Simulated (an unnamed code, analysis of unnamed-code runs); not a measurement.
# Charge state 0 of O_i (8-fold void) in Al2O3 (R-3c), part 2 of 2

How does the lattice of Al2O3 (R-3c) respond to O_i (8-fold void) at charge 0, and which states lie at the filling edge? The model is a cell of 80 host atoms with 1 O put in.

unnamed code; plane-wave PAW DFT, PBE; relaxation and single points of a defect supercell.

So far: Set-up; Relaxing the atoms, PBE.

## (2) Relaxing the atoms, PBE (continued)

Level of this step: plane-wave PAW DFT, PBE; relaxation of all atoms of a defect supercell; PAW set soft_1 (unnamed code).

Step by step:

| step | energy less that of the first step (eV) | largest force component (eV/Å) |
| --- | --- | --- |
| 1 | 0.0000 | 3.9840 |
| 2 | -2.5565 | 1.5872 |
| 3 | -3.3396 | 0.9818 |
| 4 | -3.4680 | 0.0977 |
| 5 | -3.4861 | 0.1895 |
| 6 | -3.6168 | 0.8870 |
| 7 | -3.7220 | 0.3826 |
| 8 | -3.5191 | 1.1679 |
| 9 | -3.7685 | 0.3595 |
| 10 | -3.8519 | 0.9107 |
| 11 | -3.9754 | 1.2200 |
| 12 | -4.4081 | 1.4266 |
| 13 | -4.6990 | 2.6612 |
| 14 | -5.2409 | 0.8060 |
| 15 | -5.5200 | 0.3252 |
| 16 | -5.5821 | 0.3487 |
| 17 | -5.6564 | 0.7584 |
| 18 | -5.7039 | 1.5624 |
| 19 | -5.9186 | 0.3655 |
| 20 | -5.9363 | 0.0392 |
| 21 | -5.9368 | 0.0186 |
| 22 | -5.9369 | 0.0014 |

Relaxation step 8 was tried and not accepted.

The atoms that moved most (Å, from the sites as typed, ahead of the random displacement, the mean shift of all atoms taken out):

| atom | dx | dy | dz | length |
| --- | --- | --- | --- | --- |
| O81 | 0.304 | -1.031 | 0.602 | 1.232 |
| O47 | 0.530 | -0.166 | 0.465 | 0.725 |
| Al63 | -0.093 | 0.114 | 0.016 | 0.148 |
| O10 | -0.076 | 0.001 | -0.109 | 0.133 |
| Al44 | 0.116 | -0.007 | -0.043 | 0.124 |
| O28 | -0.093 | 0.057 | 0.003 | 0.109 |
| Al1 | -0.071 | 0.008 | -0.082 | 0.109 |
| O49 | 0.010 | -0.049 | 0.082 | 0.096 |

The largest force component ends at 0.0014 eV/Å, within the tolerance of 0.01 eV/Å. The energy fell by 5.94 eV, counted from the randomly displaced start.

Neighbours of O81 at the end:

| atom | distance (Å) |
| --- | --- |
| O47 | 1.471 |
| Al63 | 1.866 |
| Al1 | 1.938 |
| O10 | 2.245 |
| Al44 | 2.275 |
| O25 | 2.469 |
| O28 | 2.474 |
| O59 | 2.489 |

Among the atoms that came to bonding distance: O47–O81 1.47 Å (from 1.94).

## (3) Single point on the relaxed structure

This run also reports how far each state near the gap is spread.

The input, q0.point/input.yaml:

```yaml
crystal:
  checkpoint: "../q0.relax_smeared.run"
  host: checkpoint
basis:
  ecutwfc: 420
  xc_grid: 2
hamiltonian:
  xc: pbe
  pseudopotentials: { kind: paw, paw: { folder: soft_1 } }
kpoints:
  mp_grid: { grid: [1, 1, 1] }
scf:
  occupations: { method: fermi_dirac, width: 0.01 }
  max_iter: 60
output:
  forces: true
  eigenvalues: true
  charged_corrections:
    epsilon: [3.29, 3.29, 3.26]
    static_epsilon: [9.66, 9.66, 11.75]
    defect_position: [0.494839, 0.495925, 0.009237]
  eigenstates: { localisation: true }
  populations: true
  band_densities: [{ bands: [v1, v1] }, { bands: [c1, c1] }]
  write_density: true
  write_potential: true
  volumetric_format: npy
  elf: true
checkpoint:
  read: "../q0.relax_smeared.run"
  write: "../q0.point.run"
  compress: false
  write_wavefunctions: false
  write_every: 100000
```

Launch:

```
$ dft run input.yaml --threads 4 --pin off --max-ram 7536MiB --backend cpu --events-out ev --progress --plain --runs-dir out
```

Numbers of over 12 decimals in the logs are rounded to 6 here.

The log of the run:

```text
[...]
Warning: at least one further symmetry operation maps every atom of the structure, as the run holds it, onto an atom to within 2.25e-5 (fractional), and is not used: no operation is sought that the atoms, as the run holds them, miss by more than 2.00e-5, [...]
crystal.checkpoint: the structure is that of <dir>, a `relax` run, at its step 22: its result, under pbe at a charge of 0 e; 81 atoms read, 0 with a starting moment; crystal.structure_sha256 for this input is
[...]
Crystal: 81 atoms, lattice volume = 700.532 Å³
Basis set: ecut = 420 eV, 13721 PW (Γ), exchange–correlation on 144×144×144 points (8 copies of the dense FFT grid, shifted against one another)
Bands: 276, of which v1, the nominal top of the filled ones, is band 195 counted from 1 (194 counted from 0)
Symmetry: 1 space group operations
[...]
k-points: 1
[...]
Stability of the state it starts from, as read at its close in the unpolarized treatment: not read negative (Ritz values of 1 − χ₀K, real part plus size of imaginary part, from 1.1 to 1.4, by its mixing steps under no symmetry)
[...]
SCF iter   1: F=—  HF=-45118.043539 eV  |F-HF|=—  |Δ(HF+E_count)|=         —  Δρ=1.31e-7  dr2=9.69e-11  ethr=1.00e-12  ⟨swp⟩=4.0  Hψ=652  notcnv=0
[...]
SCF iter   2: F=-45118.043539 eV  HF=-45118.043539 eV  |F-HF|=7.28e-12  |Δ(HF+E_count)|=  7.28e-12  Δρ=5.67e-8  dr2=2.90e-11  ethr=1.00e-12  ⟨swp⟩=5.0  Hψ=948  notcnv=0
SCF 1 converged in 2 iterations: F = -45118.043539 eV  dr2 = 2.90e-11
[...]
SCF converged after 2 iterations
Free energy (F): -45118.043539 eV
[...]
Internal energy: -45118.043539 eV  (E = F + TS)
E sigma→0 (E₀):  -45118.043539 eV
Fermi energy:    10.503941 eV
[...]
--- Forces (eV/Å), atoms counted from 1 ---
  atom   1  Al     0.00020211     0.00067763     0.00007030
  atom   2  Al    -0.00055881     0.00021384    -0.00074760
  [... 7 atoms left out ...]
  atom  10  O      0.00006059    -0.00005724    -0.00021762
  [... 1 atom left out ...]
  atom  12  Al    -0.00044624    -0.00045486     0.00139172
  [... 15 atoms left out ...]
  atom  28  O     -0.00052066     0.00037583     0.00029579
  [... 7 atoms left out ...]
  atom  36  O     -0.00007959     0.00045673    -0.00028652
  [... 10 atoms left out ...]
  atom  47  O     -0.00108993    -0.00005179    -0.00039178
  [... 11 atoms left out ...]
  atom  59  O      0.00017388     0.00008877    -0.00053301
  [... 3 atoms left out ...]
  atom  63  Al    -0.00013325     0.00053145     0.00000484
  [... 11 atoms left out ...]
  atom  75  O      0.00016663     0.00040757    -0.00015831
  [... 5 atoms left out ...]
  atom  81  O      0.00075460    -0.00133428     0.00047884
  max |Σ_I F_I| component: 1.17e-6 eV/Å
--- Band table (eV) ---
[...]
--- Löwdin populations: 81 sites ---
  site symbol       q [e]
     0     Al      1.7185
     1     Al      1.7185
  [... 7 atoms left out ...]
     9      O      6.7854
  [... 1 atom left out ...]
    11     Al      1.7233
  [... 15 atoms left out ...]
    27      O      6.7949
  [... 7 atoms left out ...]
    35      O      6.7877
  [... 10 atoms left out ...]
    46      O      6.4084
  [... 11 atoms left out ...]
    58      O      6.7881
  [... 3 atoms left out ...]
    62     Al      1.7124
  [... 11 atoms left out ...]
    74      O      6.7912
  [... 5 atoms left out ...]
    80      O      6.4084
  spilling = 0.007550 (of n_electrons = 390.000000)
--- Band densities, each state counted as filled ---
  window                                       electrons  max residual (eV)  cut levels
  bands: [v1, v1]                               2.000000             3.3e-9           0
  bands: [c1, c1]                               2.000000             2.8e-6           0
```

Run time: 6 s. Hardware: 4 threads of Arm Neoverse V1, shared host; peak memory 0.89 GiB.

From eigenstates.tsv, first k-point; energies on the run's zero. The participation number counts the atoms that a state is spread over, of 81; bands count from 0.

| spin | band | energy (eV) | occupation | participation | largest share on | share |
| --- | --- | --- | --- | --- | --- | --- |
| both | 189 | 7.251 | 2.00 | 27.5 | O39 | 0.06 |
| both | 190 | 7.408 | 2.00 | 48.8 | O15 | 0.03 |
| both | 191 | 7.428 | 2.00 | 49.5 | O7 | 0.03 |
| both | 192 | 7.458 | 2.00 | 48.4 | O56 | 0.03 |
| both | 193 | 7.855 | 2.00 | 6.3 | O47 | 0.26 |
| both | 194 | 8.006 | 2.00 | 5.6 | O47 | 0.28 |
| both | 195 | 13.002 | 0.00 | 2.7 | O47 | 0.43 |
| both | 196 | 13.376 | 0.00 | 80.0 | Al1 | 0.02 |
| both | 197 | 15.850 | 0.00 | 63.6 | Al2 | 0.03 |
| both | 198 | 15.857 | 0.00 | 63.2 | O18 | 0.03 |
| both | 199 | 16.278 | 0.00 | 48.5 | Al44 | 0.04 |

Under PBE at the zone centre alone, the highest filled state is spread over 6 of 81 atoms, and the lowest empty one, 5.00 eV above it, is spread over 3 of 81 atoms.

Löwdin populations of the atoms near the centre, and their excess over far atoms of the same element, which can also hold differences between inequivalent host sites (the log counts sites from 0):

| atom | distance from the centre (Å) | electrons | excess |
| --- | --- | --- | --- |
| O81 | 1.23 | 6.408 | -0.382 |
| Al12 | 1.96 | 1.723 | -0.001 |
| Al63 | 1.96 | 1.712 | -0.012 |
| O10 | 2.05 | 6.785 | -0.005 |
| O36 | 2.06 | 6.788 | -0.002 |
| O59 | 2.08 | 6.788 | -0.002 |
| O75 | 2.08 | 6.791 | 0.001 |
| O28 | 2.09 | 6.795 | 0.005 |

Smooth density of the highest filled band in the ab plane at fractional z = 0.009, through the centre, with atoms of O and Al within 0.45 Å of it.

Ten steps, logarithmic in the rise over the least value, from '_' (0.00 Å⁻³) to '@' (0.16 Å⁻³), each cell a mean:
```
________....______________________________________________
__________..______________________________________________
__________________________________________________________
____....______________________________________..::::..____
____..::..______________________________________--==--..__
____::::..__________....__________....__________::++++::__
____..--::____________..__________....__________--++==..__
______....______________________________________..====::__
____________________________________________..::..__....__
__________________________......____________::----::______
____________....________..::----::__________..--++==::____
____________......______..::==++==::__________..====--::__
________________..______..::--++++==::__________..----::..
____________________________..--====--________..____......
____________________________..::::::..__________..________
____________________________::==****--..______......______
____________________________..==%%@@%%++..__..--==::______
____....______________________..++@@@@**--____--**++::____
______..______________....______..--==--::____..--**##++::
::______________________..______..--==--..________::****==
::..______________________________..----::..________::----
..____________________________________....____________....
__________________________________________________________
________..________________________________________________
```
Columns run along a (10.4 Å), rows up along b (10.4 Å). Atoms in or near the plane, at fractional coordinates: O at (0.37, 0.22), O at (0.12, 0.28), O at (0.37, 0.74), O at (0.12, 0.78), O at (0.88, 0.22), O at (0.63, 0.27), Al at (0.57, 0.59), O at (0.87, 0.73), O at (0.62, 0.78).

Smooth density of the lowest empty band in the ab plane at fractional z = 0.009, through the centre, with atoms of O and Al within 0.45 Å of it.

Ten steps, logarithmic in the rise over the least value, from '0' (0.00 × 1e-2 Å⁻³) to '9' (3.78 × 1e-2 Å⁻³), each cell a mean:
```
00000000000000000000000000000
00000001110000000000000000000
00000002333100000000000000000
00000001355320000000000000000
00000000257531000000000000000
00010000037610000010000000000
00000000148962000000000001000
00000000015774100000000000000
00011100002332100000001100000
00012310104677531000001110000
00002331222689863000001221000
00001342132589985110000111100
00000232112379996211000000000
00000012100157886311000000000
00000000000024554200000000000
00000000000001221100000000000
00000000000000003431000000000
00000000000000002430000001000
00000000000100000011000002200
00000000000000000012100000100
00000000000000000011110000000
00000000000000000000000000000
00000000000000000000000000000
00000000000000000000000000000
```
Columns run along a (10.4 Å), rows up along b (10.4 Å). Atoms in or near the plane, at fractional coordinates: O at (0.37, 0.22), O at (0.12, 0.28), O at (0.37, 0.74), O at (0.12, 0.78), O at (0.88, 0.22), O at (0.63, 0.27), Al at (0.57, 0.59), O at (0.87, 0.73), O at (0.62, 0.78).

Valence density in the ab plane at fractional z = 0.009, through the centre, with atoms of O and Al within 0.45 Å of it. It is the smooth field of the valence electrons, not physical close to the nuclei.

Values in e/Å³, 13 rows by 16 columns, each cell a mean:
```
0.1 0.1 0.2 0.2 0.2 0.4 0.3 0.1 0.1 0.1 0.2 0.2 0.2 0.4 0.3 0.1
0.4 0.4 0.1 0.1 0.2 0.3 0.2 0.2 0.4 0.4 0.1 0.1 0.2 0.2 0.2 0.2
0.8 3.2 1.7 0.3 0.7 2.6 1.5 0.3 0.9 3.2 1.7 0.2 0.5 2.0 1.3 0.3
0.3 1.6 2.3 0.6 0.4 3.0 5.0 1.1 0.3 1.5 2.2 0.5 0.3 2.8 5.3 1.2
0.2 0.2 0.3 0.2 0.1 0.2 0.8 0.6 0.2 0.2 0.3 0.2 0.1 0.3 1.0 0.8
0.1 0.1 0.2 0.2 0.3 0.2 0.1 0.1 0.1 0.1 0.2 0.2 0.3 0.3 0.1 0.1
0.0 0.1 0.3 0.3 0.4 0.5 0.2 0.1 0.1 0.2 0.3 0.2 0.3 0.6 0.3 0.1
0.1 0.1 0.1 0.1 0.2 0.2 0.2 0.1 0.1 0.1 0.1 0.1 0.1 0.2 0.2 0.2
0.7 1.5 0.5 0.1 0.3 0.6 0.3 0.2 0.6 1.0 0.4 0.1 0.3 0.5 0.3 0.2
0.6 3.3 3.0 0.5 0.5 3.4 3.5 0.5 0.5 3.0 2.7 0.4 0.5 3.3 3.5 0.5
0.3 0.5 1.0 0.4 0.2 1.1 3.5 1.3 0.3 0.6 1.2 0.5 0.2 1.2 3.8 1.5
0.2 0.1 0.2 0.2 0.2 0.1 0.2 0.3 0.2 0.1 0.2 0.2 0.2 0.1 0.2 0.3
0.1 0.2 0.3 0.2 0.4 0.4 0.1 0.0 0.1 0.2 0.3 0.2 0.3 0.4 0.1 0.0
```
Columns run along a (10.4 Å), rows up along b (10.4 Å). Atoms in or near the plane, at fractional coordinates: O at (0.37, 0.22), O at (0.12, 0.28), O at (0.37, 0.74), O at (0.12, 0.78), O at (0.88, 0.22), O at (0.63, 0.27), Al at (0.57, 0.59), O at (0.87, 0.73), O at (0.62, 0.78).

From the caveats of place-levels on the PBE run of this state at the zone centre alone, each cut to its opening words:

- charge 0: its only k-point is the zone centre, where a defect's energies can be off by tenths of an eV or more
- charge 0: the far atoms show a dipole or second moment of the defect's charge, for which the correction takes or leaves out 0.052 eV: further moments aren't read, and [...]
- charge 0: its displacements don't fall off away from the defect: farther atoms stand 0.014 Å off the host's places

## (4) Results

```json
{
 "charge": "0",
 "total moment": "none, the run has no spin polarisation",
 "energy gained in the first finished relaxation of this state as set up": "5.94 eV, from the start as set up",
 "largest displacement from the places given at the start": "1.23 Å",
 "neighbours of O81": "O 1.47, Al 1.87, Al 1.94, O 2.25, Al 2.27, O 2.47, O 2.47, O 2.49 Å",
 "highest filled state at the first k-point": "spread over 6 of 81 atoms",
 "lowest empty state at the first k-point": "5.00 eV above it, spread over 3 of 81 atoms"
}
```

In words: At charge 0 the cell relaxes by 5.94 eV from its start (a figure that depends in part on that start) in its first finished relaxation; after the last one (PBE) atoms stand up to 1.23 Å from the places given at the start; at the first k-point the highest filled state is spread over 6 of 81 atoms and the lowest empty one lies 5.00 eV above it. place-levels (PBE) holds charge 0 at 0 μB (lowest) and 2 μB (1.70 eV over the lowest), and puts (0/−1) at 3.49 eV above the valence top, with a gap of 5.85 eV. The energy fell by 5.937 eV from the randomly displaced start; against the sites as typed, O81 ends farthest off, by 1.23 Å, once the mean shift is taken out. O81 ends 1.23 Å from where it was put, so the defect's name tells the start alone. Keep in mind: sampling at the zone centre alone can move energies of charged and open-shell states by tenths of an eV or more in cells of this size; PBE makes the gap too small and tends to spread out bound carriers.

[Logs are printed without paths, hosts, clocks, repeated set-up lines and the standing remarks that a program may print on its own settings, such as how far it seeks lower states.]

[Hosts, paths, dates, database ids (printed as entryN), source tags and the programs' standing remarks are cut or masked in the printed files.]

[A defect's name tells the site on which it was built; relaxed atoms can leave that site.]

[For some hosts the program warned that the k-mesh of the response run may be too coarse for force constants and the static dielectric constant; such warnings are not shown here.]
